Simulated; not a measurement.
# MgIn2O4: optical spectrum from first principles, part 2 of 3

What colour and refractive index does MgIn2O4 have at this level of theory?

DFT, PBEsol, plane-wave PAW, default files, scalar-relativistic, independent-particle optical response without local fields.

So far. Step 2 (Ground state and bands): There is a gap, 1.73 eV on the path, so no carriers' term is needed. The cell is left with a pressure of -5.3 GPa and forces up to 0.26 eV/Å, as it stands unrelaxed at this level.

## Step 3: Spectrum

With the density converged, the vertical transitions are summed over the zone.

This step: DFT, PBEsol, plane-wave PAW, default files, scalar-relativistic, independent-particle optical response without local fields.

input.yaml reads:

```yaml
crystal:
  lattice:
    - [0.0, 4.529841, 4.529841]
    - [4.529841, 0.0, 4.529841]
    - [4.529841, 4.529841, 0.0]
  atoms:
    - { symbol: In, position: [0.625, 0.625, 0.125] }
    - { symbol: In, position: [0.625, 0.125, 0.625] }
    - { symbol: In, position: [0.625, 0.625, 0.625] }
    - { symbol: In, position: [0.125, 0.625, 0.625] }
    - { symbol: Mg, position: [0.0, 0.0, 0.0] }
    - { symbol: Mg, position: [0.25, 0.25, 0.25] }
    - { symbol: O, position: [0.392634, 0.869122, 0.869122] }
    - { symbol: O, position: [0.380878, 0.380878, 0.380878] }
    - { symbol: O, position: [0.869122, 0.392634, 0.869122] }
    - { symbol: O, position: [0.869122, 0.869122, 0.392634] }
    - { symbol: O, position: [0.380878, 0.857366, 0.380878] }
    - { symbol: O, position: [0.380878, 0.380878, 0.857366] }
    - { symbol: O, position: [0.857366, 0.380878, 0.380878] }
    - { symbol: O, position: [0.869122, 0.869122, 0.869122] }
kpoints:
  mp_grid: { grid: [4, 4, 4] }
scf:
  occupations: { method: fixed }
hamiltonian:
  xc: pbesol
  pseudopotentials: { kind: paw }
output:
  optics:
    e_range: [0, 12]
    de: 0.05
    sigma: 0.1
    nscf_kmesh: { grid: [4, 4, 4] }
    bands: { spectra_wanted_up_to: 12 }
```

Launch:

```
dft run input.yaml --threads 8 --pin off --max-ram 16384MiB --backend cpu --events-out ev --progress --plain --runs-dir out
```

Numbers of over 12 decimals in the logs are rounded to 6 here.

Output:

```text
[...]
Crystal: 14 atoms, lattice volume = 185.900 Å³
Basis set: ecut = 420 eV, 3695 PW (Γ)
Bands: 74, of which v1, the nominal top of the filled ones, is band 60 counted from 1 (59 counted from 0)
Symmetry: 48 space group operations
[...]
k-points: 8 of 64
[...]
SCF iter   1: F=—  HF=-30419.065210 eV  |F-HF|=—  |Δ(HF+E_count)|=         —  Δρ=1.60e-2  dr2=4.05e-1  ethr=1.77e-3  ⟨swp⟩=5.0  Hψ=2070  notcnv=0  defer=93
[...]
SCF iter  10: F=-30418.956201 eV  HF=-30418.956201 eV  |F-HF|=3.64e-12  |Δ(HF+E_count)|=  2.91e-11  Δρ=3.25e-8  dr2=1.55e-12  ethr=1.00e-12  ⟨swp⟩=10.4  Hψ=2378  notcnv=0
SCF 1 converged in 10 iterations: F = -30418.956201 eV  dr2 = 1.55e-12
[...]
NSCF: frozen V_eff on 8 k-points
[...]
output.optics: what the bands over the 112 summed would add to eps1, eps2 and the energy-loss function is held between a lower and an upper bound (8 Lanczos steps). eps1, eps2 and their loss function (loss_summed_bands) are given on every row as the summed bands alone make them. Along an axis, on a row where the two bounds hold the loss function to about 1 % of the greater of itself and 0.5 % of |1/eps|, its cell (loss_completed) is given, with the completed eps1 and eps2 that it is formed of (a cell that is left empty reads nan in the table and null in the record). The two bounds hold it so along every axis on all 241 rows up to 12.000 eV. [rest of the remark cut]
SCF converged after 10 iterations
Free energy (F): -30418.956201 eV
[...]
Internal energy: -30418.956201 eV  (E = F + TS)
E sigma→0 (E₀):  -30418.956201 eV
Fermi energy:    6.988965 eV
[...]
--- Band table (eV; the first three rows and the last of 8) ---
  k-point 0: bands = [... 56 lower, 6.9241, 6.9890, 6.9890, 6.9890, 8.7208, 12.2988, 12.2988, 12.2988, ... 10 higher]
  k-point 1: bands = [... 56 lower, 6.5812, 6.8609, 6.9398, 6.9398, 9.7320, 12.4500, 12.7177, 12.7177, ... 10 higher]
  k-point 2: bands = [... 56 lower, 6.4439, 6.7085, 6.9266, 6.9266, 11.0253, 11.6837, 13.2135, 13.2135, ... 10 higher]
  k-point 7: bands = [... 56 lower, 6.3353, 6.3353, 6.7495, 6.7495, 11.9668, 11.9668, 12.9493, 12.9493, ... 10 higher]
```

The job ended after 20 s (8 threads of Arm Neoverse V2, shared host; peak memory 1.7 GiB; 2.2 min of CPU time).

Numbers from this step:

```
electronic dielectric constant ε∞, mean over x, y and z (by symmetry where fewer were run)                                                          : 4.408
absorption onset, first axis (α over 10⁴ cm⁻¹, or the direct gap if that lies higher)                                                               : 2.388 eV
main peak of Im epsilon, first axis                                                                                                                 : 6.959 eV
photocurrent from vertical transitions in a film 500 nm thick on a perfect mirror (two passes), AM1.5G, no front reflection, all carriers collected : 9.112 mA/cm²
least direct gap on the mesh                                                                                                                        : 1.732 eV
bands summed                                                                                                                                        : 112
spectra valid up to                                                                                                                                 : 22.38 eV
program's estimate of the k-sum error in Im epsilon                                                                                                 : 0.17 %
electrons in the f-sum                                                                                                                              : 45.71
```

Table of Im ε, any direction by photon energy; read off at these points:

```
photon energy (eV)  Im ε, any direction
             1.500                    0
             1.750               8.4e-4
             2.000               0.0192
             2.250               0.0547
             2.500                0.555
             2.750                 1.09
             3.000                 1.34
             3.250                 1.50
             3.500                 1.63
             3.750                 1.74
             4.000                 1.84
             4.250                 1.92
             4.500                 2.11
             4.750                 2.24
             5.000                 2.45
             5.250                 2.45
             5.500                 1.97
             5.750                 1.97
             5.950                 2.85
             6.000                 2.84
             6.250                 2.66
             6.500                 3.81
             6.750                 3.64
             6.950                 5.48
             7.000                 5.37
             7.250                 4.91
             7.500                 4.92
             7.750                 3.75
             8.000                 3.96
             8.250                 3.81
             8.500                 2.73
             8.750                 2.47
             9.000                 3.29
             9.250                 4.48
             9.300                 4.52
             9.500                 3.34
             9.750                 2.51
            10.000                 2.52
            10.150                 2.77
            10.250                 2.66
            10.500                 2.10
            10.750                 2.22
            11.000                 2.74
            11.150                 3.11
            11.250                 2.86
            11.500                 2.56
            11.750                 2.17
            12.000                 1.86
```

The Re ε, any direction by photon energy:

```
photon energy (eV)  Re ε, any direction
               0.0                 4.41
               0.5                 4.43
               1.0                 4.51
               1.5                 4.66
               2.0                 4.97
               2.5                 5.75
               3.0                 5.35
               3.5                 5.07
               4.0                 4.89
               4.5                 4.87
               5.0                 4.55
               5.5                 4.18
               6.0                 4.65
               6.5                 4.69
               7.0                 3.74
               7.5                 2.29
               8.0                 1.91
               8.5                 1.31
               9.0                 2.70
               9.5                0.602
              10.0                 1.55
              10.5                 1.35
              11.0                 1.97
              11.5                 1.05
              12.0                 1.47
```

The refractive index n and extinction k by photon energy:

```
photon energy (eV)     n        k
               0.0  2.10        0
               0.5  2.11        0
               1.0  2.12        0
               1.5  2.16        0
               2.0  2.23  0.00432
               2.5  2.40    0.115
               3.0  2.33    0.286
               3.5  2.28    0.358
               4.0  2.25    0.408
               4.5  2.26    0.469
               5.0  2.20    0.555
               5.5  2.10    0.469
               6.0  2.25    0.633
               6.5  2.32    0.823
               7.0  2.27     1.18
               7.5  1.96     1.25
               8.0  1.78     1.12
               8.5  1.47    0.927
               9.0  1.86    0.883
               9.5  1.41     1.18
              10.0  1.50    0.840
              10.5  1.39    0.757
              11.0  1.64    0.838
              11.5  1.38    0.927
              12.0  1.39    0.671
```

The loss function −Im 1/ε at q → 0, any direction has structure finer than the step of the table below, so its rows give means over 0.25 eV, whole bins alone (the curve runs from 0 to 12 eV). Peaks (eV: height): 8.500: 0.297, 9.800: 0.401, 10.400: 0.367, 11.800: 0.381.

Loss function −Im 1/ε at q → 0, any direction against energy loss; means over each step:

```
energy loss (eV)  loss function −Im 1/ε at q → 0, any direction
            1.50                                              0
            1.75                                         8.1e-5
            2.00                                         7.9e-4
            2.25                                        0.00247
            2.50                                         0.0164
            2.75                                         0.0337
            3.00                                         0.0438
            3.25                                         0.0512
            3.50                                         0.0573
            3.75                                         0.0626
            4.00                                         0.0671
            4.25                                         0.0705
            4.50                                         0.0759
            4.75                                         0.0836
            5.00                                         0.0921
            5.25                                          0.104
            5.50                                         0.0908
            5.75                                         0.0717
            6.00                                         0.0904
            6.25                                         0.0796
            6.50                                          0.101
            6.75                                         0.0963
            7.00                                          0.122
            7.25                                          0.147
            7.50                                          0.172
            7.75                                          0.207
            8.00                                          0.205
            8.25                                          0.240
            8.50                                          0.289
            8.75                                          0.236
            9.00                                          0.184
            9.25                                          0.196
            9.50                                          0.282
            9.75                                          0.363
           10.00                                          0.303
           10.25                                          0.329
           10.50                                          0.338
           10.75                                          0.286
           11.00                                          0.247
           11.25                                          0.295
           11.50                                          0.335
           11.75                                          0.371
```

Values under 1 per cm are given as 1. The absorption coefficient, any direction by photon energy:

```
photon energy (eV)  absorption coefficient, any direction (1/cm)
               0.0                                             1
               0.5                                             1
               1.0                                             1
               1.5                                             1
               2.0                                           875
               2.5                                         29261
               3.0                                         87112
               3.5                                         1.3e5
               4.0                                         1.7e5
               4.5                                         2.1e5
               5.0                                         2.8e5
               5.5                                         2.6e5
               6.0                                         3.8e5
               6.5                                         5.4e5
               7.0                                         8.4e5
               7.5                                         9.5e5
               8.0                                         9.0e5
               8.5                                         8.0e5
               9.0                                         8.1e5
               9.5                                         1.1e6
              10.0                                         8.5e5
              10.5                                         8.1e5
              11.0                                         9.3e5
              11.5                                         1.1e6
              12.0                                         8.2e5
```

Optical constants at common wavelengths, from n + ik = √ε:

```
wavelength (nm)     n      k  R (%)        1/α
           1064  2.13  0.000   13.1  over 1 mm
            800  2.16  0.000   13.5  over 1 mm
            532  2.33  0.022   16.0     1.9 µm
            405  2.32  0.297   16.5     109 nm
            365  2.29  0.345   16.3      84 nm
            308  2.25  0.410   16.1      60 nm
            248  2.20  0.555   16.6      36 nm
```

Rows near the edge hang on the gap, which this functional as a rule makes too small, and phonon-assisted absorption is left out.

A film 1 µm thick would pass 48 % of daylight and look yellow in transmission (x = 0.494, y = 0.492). A larger true gap would move the edge to shorter wavelengths and change the colour.

The f-sum over the summed bands holds 45.7 of the cell's 120 electrons outside the frozen cores, 66 of which lie in bands more than 12 eV below the Fermi level, whose transitions come at higher energies. Up to 12 eV the strength has a mean oscillator energy of 7.1 eV, and these transitions give 73 % of ε∞ − 1 along x; the rest comes from higher ones.

[end of part 2 of 3]

[Logs are printed without paths, hosts, clocks, repeated set-up lines and the standing remarks that a program may print on its own settings, such as how far it seeks lower states.]

[Hosts, paths, dates, database ids (printed as entryN), source tags and the programs' standing remarks are cut or masked in the printed files.]
